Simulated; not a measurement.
**The interstitial Li_i (void) in In2O3 (R-3c) at charge +1**

How does the lattice of In2O3 (R-3c) respond to Li_i (void) at charge +1, and which states lie at the filling edge? The model is a cell of 80 host atoms with 1 Li put in.

Calculated with an electronic-structure code; plane-wave PAW DFT, r2SCAN; relaxation and single points of a defect supercell at fixed charge in a uniform background.

## 1. The starting structure

The cell holds 81 atoms: 32 In, 48 O and 1 Li. Cell: a = 11.607 Å, b = 11.607 Å, c = 11.607 Å, α = 56.7°, β = 56.7°, γ = 56.7°. It derives from In2O3 (space group R-3c). Nearest the centre at fractional (0.267, 0.221, 0.262): Li81 at 0.00 Å, O8 at 2.10 Å, O7 at 2.10 Å, In1 at 2.10 Å, In3 at 2.10 Å, O6 at 2.31 Å, O10 at 2.31 Å, O9 at 2.50 Å. The cell carries charge +1.

The host's dielectric constants go in as inputs: (5.22, 5.22, 4.98) for the electrons alone, (12.14, 12.14, 15.15) with the ions, computed on the host (DFPT, PBEsol, on the r2SCAN cell), and a cell off the functional's own equilibrium shifts the ionic part.

The cell's shortest repeat is 11.0 Å.

## 2. Relaxation, r2SCAN

Each atom starts 0.05 Å or so off its site in a random direction. Forces are taken at one point at (¼, ¼, ¼). The cell holds 1 electron fewer than the neutral one, with a uniform background that keeps it neutral on the whole.

The input, qp1.relax/input.yaml:

```yaml
crystal:
  lattice:
    - [5.50869548, 3.18044685, 9.70899349]
    - [-5.50869548, 3.18044685, 9.70899349]
    - [0.0, -6.36089361, 9.70899352]
  atoms:
    - { symbol: In, position: [0.32146711, 0.32146711, 0.32146711] }
    - { symbol: In, position: [0.42853289, 0.42853289, 0.42853289] }
    - { symbol: In, position: [0.17853289, 0.17853289, 0.17853289] }
    - { symbol: In, position: [0.07146711, 0.07146711, 0.07146711] }
    - { symbol: O, position: [0.02329444, 0.375, 0.22670556] }
    - { symbol: O, position: [0.375, 0.22670556, 0.02329444] }
    - { symbol: O, position: [0.22670556, 0.02329444, 0.375] }
    - { symbol: O, position: [0.47670556, 0.125, 0.27329444] }
    - { symbol: O, position: [0.27329444, 0.47670556, 0.125] }
    - { symbol: O, position: [0.125, 0.27329444, 0.47670556] }
    - { symbol: In, position: [0.32146711, 0.32146711, 0.82146711] }
    - { symbol: In, position: [0.42853289, 0.42853289, 0.92853289] }
    - { symbol: In, position: [0.17853289, 0.17853289, 0.67853289] }
    - { symbol: In, position: [0.07146711, 0.07146711, 0.57146711] }
    - { symbol: O, position: [0.02329444, 0.375, 0.72670556] }
    - { symbol: O, position: [0.375, 0.22670556, 0.52329444] }
    - { symbol: O, position: [0.22670556, 0.02329444, 0.875] }
    - { symbol: O, position: [0.47670556, 0.125, 0.77329444] }
    - { symbol: O, position: [0.27329444, 0.47670556, 0.625] }
    - { symbol: O, position: [0.125, 0.27329444, 0.97670556] }
    - { symbol: In, position: [0.32146711, 0.82146711, 0.32146711] }
    - { symbol: In, position: [0.42853289, 0.92853289, 0.42853289] }
    - { symbol: In, position: [0.17853289, 0.67853289, 0.17853289] }
    - { symbol: In, position: [0.07146711, 0.57146711, 0.07146711] }
    - { symbol: O, position: [0.02329444, 0.875, 0.22670556] }
    - { symbol: O, position: [0.375, 0.72670556, 0.02329444] }
    - { symbol: O, position: [0.22670556, 0.52329444, 0.375] }
    - { symbol: O, position: [0.47670556, 0.625, 0.27329444] }
    - { symbol: O, position: [0.27329444, 0.97670556, 0.125] }
    - { symbol: O, position: [0.125, 0.77329444, 0.47670556] }
    - { symbol: In, position: [0.32146711, 0.82146711, 0.82146711] }
    - { symbol: In, position: [0.42853289, 0.92853289, 0.92853289] }
    - { symbol: In, position: [0.17853289, 0.67853289, 0.67853289] }
    - { symbol: In, position: [0.07146711, 0.57146711, 0.57146711] }
    - { symbol: O, position: [0.02329444, 0.875, 0.72670556] }
    - { symbol: O, position: [0.375, 0.72670556, 0.52329444] }
    - { symbol: O, position: [0.22670556, 0.52329444, 0.875] }
    - { symbol: O, position: [0.47670556, 0.625, 0.77329444] }
    - { symbol: O, position: [0.27329444, 0.97670556, 0.625] }
    - { symbol: O, position: [0.125, 0.77329444, 0.97670556] }
    - { symbol: In, position: [0.82146711, 0.32146711, 0.32146711] }
    - { symbol: In, position: [0.92853289, 0.42853289, 0.42853289] }
    - { symbol: In, position: [0.67853289, 0.17853289, 0.17853289] }
    - { symbol: In, position: [0.57146711, 0.07146711, 0.07146711] }
    - { symbol: O, position: [0.52329444, 0.375, 0.22670556] }
    - { symbol: O, position: [0.875, 0.22670556, 0.02329444] }
    - { symbol: O, position: [0.72670556, 0.02329444, 0.375] }
    - { symbol: O, position: [0.97670556, 0.125, 0.27329444] }
    - { symbol: O, position: [0.77329444, 0.47670556, 0.125] }
    - { symbol: O, position: [0.625, 0.27329444, 0.47670556] }
    - { symbol: In, position: [0.82146711, 0.32146711, 0.82146711] }
    - { symbol: In, position: [0.92853289, 0.42853289, 0.92853289] }
    - { symbol: In, position: [0.67853289, 0.17853289, 0.67853289] }
    - { symbol: In, position: [0.57146711, 0.07146711, 0.57146711] }
    - { symbol: O, position: [0.52329444, 0.375, 0.72670556] }
    - { symbol: O, position: [0.875, 0.22670556, 0.52329444] }
    - { symbol: O, position: [0.72670556, 0.02329444, 0.875] }
    - { symbol: O, position: [0.97670556, 0.125, 0.77329444] }
    - { symbol: O, position: [0.77329444, 0.47670556, 0.625] }
    - { symbol: O, position: [0.625, 0.27329444, 0.97670556] }
    - { symbol: In, position: [0.82146711, 0.82146711, 0.32146711] }
    - { symbol: In, position: [0.92853289, 0.92853289, 0.42853289] }
    - { symbol: In, position: [0.67853289, 0.67853289, 0.17853289] }
    - { symbol: In, position: [0.57146711, 0.57146711, 0.07146711] }
    - { symbol: O, position: [0.52329444, 0.875, 0.22670556] }
    - { symbol: O, position: [0.875, 0.72670556, 0.02329444] }
    - { symbol: O, position: [0.72670556, 0.52329444, 0.375] }
    - { symbol: O, position: [0.97670556, 0.625, 0.27329444] }
    - { symbol: O, position: [0.77329444, 0.97670556, 0.125] }
    - { symbol: O, position: [0.625, 0.77329444, 0.47670556] }
    - { symbol: In, position: [0.82146711, 0.82146711, 0.82146711] }
    - { symbol: In, position: [0.92853289, 0.92853289, 0.92853289] }
    - { symbol: In, position: [0.67853289, 0.67853289, 0.67853289] }
    - { symbol: In, position: [0.57146711, 0.57146711, 0.57146711] }
    - { symbol: O, position: [0.52329444, 0.875, 0.72670556] }
    - { symbol: O, position: [0.875, 0.72670556, 0.52329444] }
    - { symbol: O, position: [0.72670556, 0.52329444, 0.875] }
    - { symbol: O, position: [0.97670556, 0.625, 0.77329444] }
    - { symbol: O, position: [0.77329444, 0.97670556, 0.625] }
    - { symbol: O, position: [0.625, 0.77329444, 0.97670556] }
    - { symbol: Li, position: [0.266581, 0.22134, 0.262079] }
  host:
    repeats: [2, 2, 2]
    atoms:
      - { symbol: In, position: [0.64293421, 0.64293421, 0.64293421] }
      - { symbol: In, position: [0.85706579, 0.85706579, 0.85706579] }
      # ... 8 more atoms of the perfect host
total_charge: 1
basis:
  ecutwfc: 500
  xc_grid: 2
hamiltonian:
  xc: r2scan
  pseudopotentials: { kind: paw, paw: { folder: soft_1 } }
kpoints:
  mp_grid: { grid: [1, 1, 1], shift: [0.25, 0.25, 0.25] }
scf:
  occupations: { method: fixed }
  max_iter: 80
output:
  forces: true
  charged_corrections:
    epsilon: [5.22, 5.22, 4.98]
    static_epsilon: [12.14, 12.14, 15.15]
    defect_position: [0.266581, 0.22134, 0.262079]
relax:
  f_tol: 0.02
  max_steps: 80
  random_displacement: { amplitude: 0.05, seed: 7770 }
checkpoint:
  write: "../qp1.relax.run"
  compress: false
  write_wavefunctions: true
  write_every: 100000
```

Started as:

```sh
$ dft run input.yaml --threads 4 --pin off --max-ram 15073MiB --backend cpu --events-out ev --progress --plain --runs-dir out
```

Numbers of over 12 decimals in the logs are rounded to 6 here.

The program printed:

```text
[... repeated set-up lines and file paths are left out, and long positions are rounded to six places ...]
Engine: dft, aarch64-unknown-linux-gnu
Pseudopotentials: kind: paw
Pseudopotential: In, paw, valence charge 13, recommended cutoff 500 eV (meta_gga), soft_1/In.paw
Pseudopotential: O, paw, valence charge 6, recommended cutoff 500 eV (meta_gga), soft_1/O.paw
Pseudopotential: Li, paw, valence charge 3, recommended cutoff 500 eV (meta_gga), soft_1/Li.paw
Functional definition: r2SCAN
  parameter k0 = 0.174
  parameter k1 = 0.065
  parameter a1 = 4.9479
  exchange = r2scan_x(k0 = k0, k1 = k1, a1 = a1)
  correlation = r2scan_c
Crystal: 81 atoms, lattice volume = 1020.616 Å³
Basis set: ecut = 500 eV, 25859 PW (Γ), exchange–correlation on 180×180×180 points (8 copies of the dense FFT grid, shifted against one another)
Bands: 434, of which v1, the nominal top of the filled ones, is band 353 counted from 1 (352 counted from 0)
Symmetry: 1 space group operations
k-points: 1
Non-local potential: In, projectors of the file, l = 0: 2, l = 1: 2, l = 2: 2, l = 3: 1
Non-local potential: O, projectors of the file, l = 0: 2, l = 1: 2, l = 2: 1
Non-local potential: Li, projectors of the file, l = 0: 3, l = 1: 2, l = 2: 1
PAW form: soft (Blöchl's): semilocal exchange-correlation on the pseudo side does not see the compensation charge
PAW frozen core: In, regenerated for the run's functional (the file was generated under x = pbe(κ = 0.804, μ = 0.219515), c = pbe(β = 0.066725))
PAW frozen core: O, regenerated for the run's functional (the file was generated under x = pbe(κ = 0.804, μ = 0.219515), c = pbe(β = 0.066725))
PAW one-centre angular grid: In, 590 points (default); XC on 160 Gauss nodes
PAW one-centre angular grid: O, 302 points (default); XC on 160 Gauss nodes
PAW one-centre angular grid: Li, 302 points (default); XC on 295 of its mesh's 2161 points in the sphere
Initial density: superposition of atomic densities (chi_scale 0.1, normalization cell, long waves kept (reshape's long-wave potential 0.16 eV rms))
Initial wavefunctions: pseudopotential atomic-orbital guess
Functional: x = r2scan, c = r2scan; τ floored in thin density (d = 2e-4 eV/Å³)
SCF iter   1: F=—  HF=-207114.019702 eV  |F-HF|=—  |Δ(HF+E_count)|=         —  Δρ=7.61e-2  dr2=4.40e1  dr2_τ=3.75e0  ethr=3.10e-3  ⟨swp⟩=5.0  Hψ=1276  notcnv=0  defer=78
preconditioner: auto → Resta (q_TF=auto, 2.566 Å⁻¹)  ε∞=4.0  [insulator: Δε(μ)=2.098 eV  Ē_g=17.821 eV  n_scr=294 (ndim 8)  ℏωp=30.8 eV  f_vac=0.000  ε∞_Penn≈4.0]
SCF iter   2: F=—  HF=-207107.918008 eV  |F-HF|=—  |Δ(HF+E_count)|=    6.10e0  Δρ=3.91e-2  dr2=1.07e1  dr2_τ=5.02e-1  ethr=3.10e-3  ⟨swp⟩=3.0  Hψ=827  notcnv=0  defer=77
SCF iter   3: F=—  HF=-207107.175751 eV  |F-HF|=—  |Δ(HF+E_count)|=   7.42e-1  Δρ=8.19e-3  dr2=8.34e-1  dr2_τ=7.58e-2  ethr=1.52e-3  ⟨swp⟩=3.0  Hψ=712  notcnv=0  defer=79
SCF iter   4: F=—  HF=-207107.110035 eV  |F-HF|=—  |Δ(HF+E_count)|=   6.57e-2  Δρ=3.70e-3  dr2=9.55e-2  dr2_τ=1.35e-2  ethr=1.18e-4  ⟨swp⟩=2.0  Hψ=819  notcnv=0  defer=79
SCF iter   5: F=—  HF=-207107.116352 eV  |F-HF|=—  |Δ(HF+E_count)|=   6.32e-3  Δρ=1.07e-3  dr2=1.04e-2  dr2_τ=6.70e-4  ethr=1.35e-5  ⟨swp⟩=2.0  Hψ=695  notcnv=0  defer=79
SCF iter   6: F=—  HF=-207107.119043 eV  |F-HF|=—  |Δ(HF+E_count)|=   2.69e-3  Δρ=8.07e-4  dr2=5.45e-3  dr2_τ=6.06e-4  ethr=1.47e-6  ⟨swp⟩=2.0  Hψ=713  notcnv=0  defer=79
SCF iter   7: F=—  HF=-207107.119441 eV  |F-HF|=—  |Δ(HF+E_count)|=   3.99e-4  Δρ=1.18e-4  dr2=1.27e-4  dr2_τ=1.14e-5  ethr=7.72e-7  ⟨swp⟩=2.0  Hψ=781  notcnv=0  defer=79
SCF iter   8: F=—  HF=-207107.119508 eV  |F-HF|=—  |Δ(HF+E_count)|=   6.66e-5  Δρ=7.48e-5  dr2=4.78e-5  dr2_τ=4.95e-6  ethr=1.80e-8  ⟨swp⟩=2.0  Hψ=711  notcnv=0  defer=79
SCF iter   9: F=-207107.119500 eV  HF=-207107.119500 eV  |F-HF|=1.08e-7  |Δ(HF+E_count)|=   7.62e-6  Δρ=1.78e-5  dr2=3.23e-6  dr2_τ=2.15e-7  ethr=1.42e-9  ⟨swp⟩=2.0  Hψ=1293  notcnv=0
SCF 1 converged in 9 iterations: F = -207107.119500 eV  dr2 = 3.23e-6
  greatest PAW one-centre occupation: 0.999 electrons in one spin orbital (limit 2), on the Li atom at site 80 (counted from 0), in its partial waves of l = 0
relax step   1: F+E_penalty+E_count = -207107.11950034 eV  Δ(F+E_penalty+E_count) = +0.000e0 eV  max|allowed force component| = 4.479e0 eV/Å  Δτ_max = 0.0000 Å  (9 SCF iters, dr2 threshold 1.00e-5 eV, accepted)
[... the SCF cycles and remarks between the steps are left out from here to the last step ...]
relax step   2: F+E_penalty+E_count = -207109.55889418 eV  Δ(F+E_penalty+E_count) = -2.439e0 eV  max|allowed force component| = 1.008e0 eV/Å  Δτ_max = 0.1956 Å  (7 SCF iters, dr2 threshold 1.00e-4 eV, accepted)
relax step   3: F+E_penalty+E_count = -207109.72429869 eV  Δ(F+E_penalty+E_count) = -1.654e-1 eV  max|allowed force component| = 8.121e-1 eV/Å  Δτ_max = 0.2000 Å  (6 SCF iters, dr2 threshold 6.35e-5 eV, accepted)
relax step   4: F+E_penalty+E_count = -207110.03100465 eV  Δ(F+E_penalty+E_count) = -3.067e-1 eV  max|allowed force component| = 1.701e-1 eV/Å  Δτ_max = 0.1858 Å  (6 SCF iters, dr2 threshold 4.12e-5 eV, accepted)
relax step   5: F+E_penalty+E_count = -207110.04234835 eV  Δ(F+E_penalty+E_count) = -1.134e-2 eV  max|allowed force component| = 1.826e-2 eV/Å  Δτ_max = 0.1114 Å  (7 SCF iters, dr2 threshold 1.81e-6 eV, accepted)
relax step   6: F+E_penalty+E_count = -207110.04234850 eV  Δ(F+E_penalty+E_count) = -1.470e-7 eV  max|allowed force component| = 1.813e-2 eV/Å  Δτ_max = 0.0000 Å  (3 SCF iters, accepted)
relax step   7: F+E_penalty+E_count = -207110.04305343 eV  Δ(F+E_penalty+E_count) = -7.049e-4 eV  max|allowed force component| = 2.959e-2 eV/Å  Δτ_max = 0.0404 Å  (7 SCF iters, accepted)
relax step   8: F+E_penalty+E_count = -207110.04356341 eV  Δ(F+E_penalty+E_count) = -5.100e-4 eV  max|allowed force component| = 2.939e-3 eV/Å  Δτ_max = 0.0353 Å  (6 SCF iters, dr2 threshold 8.64e-7 eV, accepted)
iter 1 solved again at ethr=1.05e-10 eV; its pass at ethr=3.10e-3 eV (dr2=7.41e-7 eV) is discarded
SCF iter   1: F=—  HF=-207110.043564 eV  |F-HF|=—  |Δ(HF+E_count)|=         —  Δρ=9.83e-6  dr2=7.41e-7  dr2_τ=9.52e-8  ethr=1.05e-10  ⟨swp⟩=1.0  Hψ=1087  notcnv=0  defer=72
SCF iter   2: F=-207110.043564 eV  HF=-207110.043564 eV  |F-HF|=9.20e-9  |Δ(HF+E_count)|=   7.43e-8  Δρ=3.00e-6  dr2=7.33e-8  dr2_τ=2.29e-8  ethr=1.42e-11  ⟨swp⟩=2.0  Hψ=1297  notcnv=0
SCF 9 converged in 2 iterations: F = -207110.043564 eV  dr2 = 7.33e-8
relax step   9: F+E_penalty+E_count = -207110.04356380 eV  Δ(F+E_penalty+E_count) = -3.826e-7 eV  max|allowed force component| = 2.764e-3 eV/Å  Δτ_max = 0.0000 Å  (2 SCF iters, accepted)
NSCF: frozen V_eff on 1 k-points
the band table was solved once a step of the walk had ended and its energy, with any forces and stress, was formed, with the checks that follow a solve (1673 applications of the Hamiltonian). They found nothing against the state; [...]
iter 1 solved again at ethr=1.04e-11 eV; its pass at ethr=3.10e-3 eV (dr2=7.33e-8 eV) is discarded
SCF iter   1: F=—  HF=-207110.043564 eV  |F-HF|=—  |Δ(HF+E_count)|=         —  Δρ=3.00e-6  dr2=7.33e-8  dr2_τ=2.29e-8  ethr=1.04e-11  ⟨swp⟩=1.0  Hψ=1207  notcnv=0
SCF iter   2: F=-207110.043564 eV  HF=-207110.043564 eV  |F-HF|=1.04e-8  |Δ(HF+E_count)|=   1.77e-8  Δρ=1.64e-6  dr2=2.33e-8  dr2_τ=1.96e-9  ethr=1.04e-11  ⟨swp⟩=3.0  Hψ=935  notcnv=0
SCF 10 converged in 2 iterations: F = -207110.043564 eV  dr2 = 2.33e-8
NSCF: frozen V_eff on 1 k-points
the band table was solved once a step of the walk had ended and its energy, with any forces and stress, was formed, with the checks that follow a solve (1199 applications of the Hamiltonian). They found nothing against the state; [...]
SCF converged after 2 iterations
Free energy (F): -207110.043564 eV
Harris-Foulkes:  -207110.043564 eV  (|F-HF|=1.04e-8)
Internal energy: -207110.043564 eV  (E = F + TS)
E sigma→0 (E₀):  -207110.043564 eV
Fermi energy:    8.514142 eV
--- Per-component energies (eV) ---
  E_band       = -247.261926
  E_kinetic    = 15214.789425
  E_local      = -45022.763256  (includes V_loc(G=0)·N_el)
  E_nonlocal   = 13039.249648
  E_hartree    = 17732.773550
  E_xc         = -7564.218439
  E_vxc        = -7849.393698  (∫ρ·V_xc dr)
  E_paw        = -143642.794809  (= ΣΔE_a)
  E_vpaw       = -11600.516805  (= ΣTr[D̂ρ^β])
  E_aug_tail   = 0.009291  (compensation charges beyond the density's cutoff)
  E_vtau       = 505.816200  (kinetic-family band-sum trace: ∫τ·v_τ [+ j·A + Jᵃ·Aᵃ] dr)
  E_ewald      = -56896.453386
  E_core_change = 29.364413  (= ΣΔE_core)
  E_smearing   = -0.000000  (= −TS)
  E_closure    = 0.000000  (closes the sum)
  E_deformation_potential = 17.842197  (in the stress; not in F)
  Σ components = -207110.043564   (vs F -207110.043564, Δ=0.00e0)
--- Forces (eV/Å), atoms counted from 1 ---
  atom   1  In     0.00099658    -0.00035114     0.00099344
  atom   2  In    -0.00097243     0.00016188    -0.00058277
  atom   3  In     0.00062564     0.00058761    -0.00069139
  [... 1 atom left out ...]
  atom   5  O     -0.00034128    -0.00004141    -0.00033155
  atom   6  O     -0.00046733     0.00101655    -0.00006372
  atom   7  O      0.00087137    -0.00007424    -0.00117965
  atom   8  O      0.00002285     0.00128799     0.00130274
  atom   9  O     -0.00062077    -0.00032234     0.00016486
  atom  10  O      0.00033942    -0.00062612     0.00006000
  [... 11 atoms left out ...]
  atom  22  In    -0.00000783    -0.00086177    -0.00017545
  [... 58 atoms left out ...]
  atom  81  Li    -0.00265033     0.00261102    -0.00003327
  max |Σ_I F_I| component: 6.59e-5 eV/Å
--- Charged-cell corrections in eV (Makov–Payne, q = +1.000 e, ε = [12.140, 12.140, 15.150]) ---
  F (periodic)     = -207110.043564  (uncorrected; the corrections below are reported, never added to it)
  E_corr1          = +0.158000  (monopole, q²α_M/2ε̄L, of the cell on which ε is isotropic)
  F Makov-Payne    = -207109.885564  (F + E_corr1; no measured alignment; for a localised charge, not one spread in a band: unchecked)
  no potential alignment in this run, which stands beside a crystal: run the host's input off dft write-host-input, and read the two finished runs by dft place-levels (neither reads a slab, a wire or a sheet, whose cell leaves a vacuum)
--- Band table (eV) ---
  k-point 0: bands = ["-36.2741", "-9.9108", "-9.6319", "-9.6058", [... 426 left out ...] "19.8943", "19.9847", "19.9848", "20.1041"]
--- Relaxed structure (9 steps of the walk, 9 accepted, 0 SCFs on fresh bases) ---
  F+E_penalty+E_count = -207110.04356380 eV   max|allowed force component| = 2.764e-3 eV/Å
  atoms:
    - { symbol: In, position: [0.332242, 0.332037, 0.332542] }
    - { symbol: In, position: [0.434452, 0.433958, 0.434764] }
    - { symbol: In, position: [0.167759, 0.167550, 0.168087] }
    [... 1 atom left out ...]
    - { symbol: O, position: [0.036177, 0.363796, 0.226603] }
    - { symbol: O, position: [0.364347, 0.225583, 0.036670] }
    - { symbol: O, position: [0.226165, 0.035972, 0.364599] }
    - { symbol: O, position: [0.463704, 0.135372, 0.274434] }
    - { symbol: O, position: [0.274015, 0.463517, 0.136157] }
    - { symbol: O, position: [0.135932, 0.273436, 0.464193] }
    [... 11 atoms left out ...]
    - { symbol: In, position: [0.430585, 0.929770, 0.427338] }
    [... 58 atoms left out ...]
    - { symbol: Li, position: [0.250654, 0.247724, 0.251732] }
```

Elapsed: 6.4 min, on 4 threads of Arm Neoverse V1, shared host; peak memory 3.7 GiB.

Step by step:

```
step  energy less that of the first step (eV)  largest force component (eV/Å)
   1                                   0.0000                          4.4792
   2                                  -2.4394                          1.0080
   3                                  -2.6048                          0.8121
   4                                  -2.9115                          0.1701
   5                                  -2.9228                          0.0183
   6                                  -2.9228                          0.0181
   7                                  -2.9236                          0.0296
   8                                  -2.9241                          0.0029
   9                                  -2.9241                          0.0028
```

The atoms that moved most (Å, from the sites as typed, ahead of the random displacement, the mean shift of all atoms taken out):

```
atom      dx      dy      dz  length
 In3   0.001   0.000  -0.314   0.314
 In1   0.001   0.000   0.314   0.314
Li81  -0.233   0.102   0.000   0.254
 In2   0.003  -0.001   0.170   0.170
 In4   0.003  -0.001  -0.170   0.170
 O45   0.062  -0.005   0.127   0.141
 O20   0.036   0.049  -0.127   0.141
 O29   0.029  -0.054  -0.126   0.141
```

The largest force component ends at 0.0028 eV/Å, within the tolerance of 0.02 eV/Å. The energy fell by 2.92 eV, counted from the randomly displaced start.

Neighbours of Li81 at the end:

```
atom  distance (Å)
  O7         2.158
  O8         2.163
 O10         2.170
  O6         2.180
  O5         2.186
  O9         2.191
 In1         2.395
 In3         2.395
```

[end of part 1 of 2]

[Logs are printed without paths, hosts, clocks, repeated set-up lines and the standing remarks that a program may print on its own settings, such as how far it seeks lower states.]

[Hosts, paths, dates, database ids (printed as entryN), source tags and the programs' standing remarks are cut or masked in the printed files.]

[A defect's name tells the site on which it was built; relaxed atoms can leave that site.]

[For some hosts the program warned that the k-mesh of the response run may be too coarse for force constants and the static dielectric constant; such warnings are not shown here.]
